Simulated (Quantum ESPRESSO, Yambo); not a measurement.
# MgF2 (Sellaite): bands and cutoff in G0W0 with Yambo, part 2 of 2

Aim: raise bands and screening cutoff together for MgF2 (Sellaite) and follow gap.

Quantum ESPRESSO 7.5 and Yambo 5.3.0; PBE and many-body steps on it, plane waves. Known limits of the many-body steps: not at the basis limit; coarse k mesh.

So far. Step 2 (Empty states on the mesh, 4×4×4 mesh, 296 bands): On this mesh the gap is 7.151 eV. Step 4 (58 bands, 68 eV): The gap on the mesh goes from 7.15 eV to 11.63 eV, a correction of +4.48 eV.

### Step 5. 135 bands, 136.1 eV

Level of this step: G0W0 on PBE, plane waves, norm-conserving pseudopotentials (Yambo).

gw2.in reads:

```
HF_and_locXC
gw0
dyson
ppa
em1d
rim_cut
RandQpts= 1000000
RandGvec= 1 RL
EXXRLvcs= 76 Ry
VXCRLvcs= 304 Ry
Chimod= "HARTREE"
% BndsRnXp
 1 | 135 |
%
NGsBlkXp= 10 Ry
% LongDrXp
 1 | 1 | 1 |
%
% GbndRnge
 1 | 135 |
%
DysSolver= "n"
ExtendOut
PPAPntXp= 27.21138 eV
% QPkrange
 1 | 1 | 23 | 26 |
%
```

The run is started by

```sh
$ OMP_NUM_THREADS=1 mpirun -n 4 yambo -F gw2.in -J gw2 -C gw2 > gw2.log
```

The program printed:

```text
 Yambo, version 5.3.0

 [02] CORE Variables Setup
 =========================

  [... cell, symmetries and grids as in the set-up ...]

  [02.05] Energies & Occupations
  ==============================

  [X] === General ===
  [X] Electronic Temperature                        :  0.000000  0.000000 [eV K]
  [X] Bosonic    Temperature                        :  0.000000  0.000000 [eV K]
  [X] Finite Temperature mode                       : no
  [X] El. density                                   :  0.73525E+24 [cm-3]
  [X] Fermi Level                                   :  2.412668 [eV]

  [X] === Gaps and Widths ===
  [X] Conduction Band Min                           :  7.151464 [eV]
  [X] Valence Band Max                              :  0.000000 [eV]
  [X] Filled Bands                                  :  24
  [X] Empty Bands                                   :   25  296
  [X] Direct Gap                                    :  7.151464 [eV]
  [X] Direct Gap localized at k                     :  1
  [X] Indirect Gap                                  :  7.151464 [eV]
  [X] Indirect Gap between kpts                     :  1  1
  [X] Last valence band width                       :  0.845480 [eV]
  [X] 1st conduction band width                     :  6.210616 [eV]

 [03] Transferred momenta grid and indexing
 ==========================================

 IBZ Q-points                                      :  21
 BZ  Q-points                                      :   64

 K/Q-points units:
 rlu = crystal or reduced units; cc = cartesian coordinates; iku = interal k-units

 Q [ 1]         [rlu]:  0.000000  0.000000  0.000000
 Q [ 2]         [rlu]:  0.000000  0.000000  0.250000
 Q [ 3]         [rlu]:  0.000000  0.000000 -0.500000
[...]
================================================

 [VXC] Plane waves :   39381
 [EXS] Plane waves :   4937

 QP @ state[ 1 ] K range:  1  1
 QP @ state[ 1 ] b range:  23  26

 [xc] Functional : Perdew, Burke & Ernzerhof(X)+Perdew, Burke & Ernzerhof(C)
 [xc] LIBXC used to calculate xc functional
  PP Number of Atomic Species                      :  2
  NLCC RL compoments                               :   39381
  PP Number of Atomic Species                      :  2
  NLCC RL compoments                               :   39381

 [xc] E_xc :  -34.71706 [Ha]
      E_xc :  -69.43412 [Ry]

  Local XC kind (lXC) : Perdew, Burke & Ernzerhof(X)+Perdew, Burke & Ernzerhof(C)
  Non-Local XC kind (nlXC) : Hartree-Fock

  Corrections @ K [1] :  [eV]
 <23|nlXC|23> = -30.85452  0.13561E-16 <23|lXC|23> = -23.17976  0.000000
 <24|nlXC|24> = -31.03067  0.84255E-18 <24|lXC|24> = -23.22993  0.000000
 <25|nlXC|25> = -6.598233  0.18208E-18 <25|lXC|25> = -11.04286  0.000000
 <26|nlXC|26> = -5.042689  0.24037E-18 <26|lXC|26> = -10.20882 -0.18882E-15

 [08] Dyson equation: Newton solver
 ==================================

  [08.01] G0W0 (W PPA)
  ====================

  [  GW  ] Bands range     :    1  135
  [GW/PPA] G damping       :  0.100000 [eV]

  QP @ state[ 1 ] K range:  1  1
  QP @ state[ 1 ] b range:  23  26

   Sc/G bands                                       :    1  135
   Sc/G damping                                     :  0.100000 ev
   Sc bands terminator                              : no
   Sx RL components                                 :   4937

   QP @ state[ 1 ] K range                          :  1  1
   QP @ state[ 1 ] b range                          :  23  26
   GF energies kind                                 : Perdew, Burke & Ernzerhof(X)+Perdew, Burke & Ernzerhof(C)
   GF WF`s kind                                     : Perdew, Burke & Ernzerhof(X)+Perdew, Burke & Ernzerhof(C)
   Xs energies kind                                 : Perdew, Burke & Ernzerhof(X)+Perdew, Burke & Ernzerhof(C)
   Xs WF`s kind                                     : Perdew, Burke & Ernzerhof(X)+Perdew, Burke & Ernzerhof(C)

 [11] Game Over & Game summary
```

This step gave:

```
G0W0 gap on the points computed              : 11.12 eV
starting gap on the mesh                     : 7.151 eV
k of the valence top                         : 0, 0, 0
k of the conduction bottom                   : 0, 0, 0
least direct G0W0 gap on the computed points : 11.12 eV
Z at the valence top                         : 0.8329
Z at the conduction bottom                   : 0.8987
```

Against G0W0 in Yambo (4×4×4 mesh, 58 bands, screening to 68 eV, Godby-Needs plasmon pole), the gap moves by −0.515 eV.

### Step 6. 296 bands, 204.1 eV

gw3.in reads:

```
HF_and_locXC
gw0
dyson
ppa
em1d
rim_cut
RandQpts= 1000000
RandGvec= 1 RL
EXXRLvcs= 76 Ry
VXCRLvcs= 304 Ry
Chimod= "HARTREE"
% BndsRnXp
 1 | 296 |
%
NGsBlkXp= 15 Ry
% LongDrXp
 1 | 1 | 1 |
%
% GbndRnge
 1 | 296 |
%
DysSolver= "n"
ExtendOut
PPAPntXp= 27.21138 eV
% QPkrange
 1 | 1 | 23 | 26 |
%
```

The run is started by

```sh
$ OMP_NUM_THREADS=1 mpirun -n 4 yambo -F gw3.in -J gw3 -C gw3 > gw3.log
```

The program printed:

```text
 Yambo, version 5.3.0

 [02] CORE Variables Setup
 =========================

  [... cell, symmetries and grids as in the set-up ...]

  [02.05] Energies & Occupations
  ==============================

  [X] === General ===
  [X] Electronic Temperature                        :  0.000000  0.000000 [eV K]
  [X] Bosonic    Temperature                        :  0.000000  0.000000 [eV K]
  [X] Finite Temperature mode                       : no
  [X] El. density                                   :  0.73525E+24 [cm-3]
[...]
Sx RL components                                 :   4937

   QP @ state[ 1 ] K range                          :  1  1
   QP @ state[ 1 ] b range                          :  23  26
   GF energies kind                                 : Perdew, Burke & Ernzerhof(X)+Perdew, Burke & Ernzerhof(C)
   GF WF`s kind                                     : Perdew, Burke & Ernzerhof(X)+Perdew, Burke & Ernzerhof(C)
   Xs energies kind                                 : Perdew, Burke & Ernzerhof(X)+Perdew, Burke & Ernzerhof(C)
   Xs WF`s kind                                     : Perdew, Burke & Ernzerhof(X)+Perdew, Burke & Ernzerhof(C)

 [11] Game Over & Game summary
```

Numbers from this step:

```
G0W0 gap on the points computed              : 11.21 eV
starting gap on the mesh                     : 7.151 eV
k of the valence top                         : 0, 0, 0
k of the conduction bottom                   : 0, 0, 0
least direct G0W0 gap on the computed points : 11.21 eV
```

Against G0W0 in Yambo (4×4×4 mesh, 135 bands, screening to 136.1 eV, Godby-Needs plasmon pole), the gap moves by +0.095 eV.

### Step 7. Side by side

```csv
run,mesh,bands,screening cutoff (eV),DFT gap (eV),gap on the mesh (eV),direct (eV)
"58 bands, 68 eV",4×4×4,58,68,7.151,11.632,11.632
"135 bands, 136.1 eV",4×4×4,135,136.1,7.151,11.117,11.117
"296 bands, 204.1 eV",4×4×4,296,204.1,7.151,11.212,11.212
```

### Step 8. What came out

```json
{
 "58 bands, 68 eV": "11.632 eV",
 "135 bands, 136.1 eV": "11.117 eV",
 "296 bands, 204.1 eV": "11.212 eV",
 "known limits": "not at the basis limit; coarse k mesh"
}
```

What this shows: From the first rung to the last the gap moves by −0.42 eV. The gap turns back along the series, so no limit is drawn from it. In the G0W0 runs levels were corrected at 1 k point alone, so a gap called «on the mesh» is the least over those, and an edge elsewhere would be missed. The 4×4×4 mesh is coarse for this cell, which bears on the long-range parts of exchange and screening.

[Paths, hosts, dates, memory and timing lines, banners, echoed tables and standing remarks are left out of the program output.]

[Logs are printed without paths, hosts, clocks, repeated set-up lines and the standing remarks that a program may print on its own settings, such as how far it seeks lower states.]

[Runs of the session that timed out or met a known fault of the program may be left out.]

[Hosts, paths, dates, database ids (printed as entryN), source tags and the programs' standing remarks are cut or masked in the printed files.]
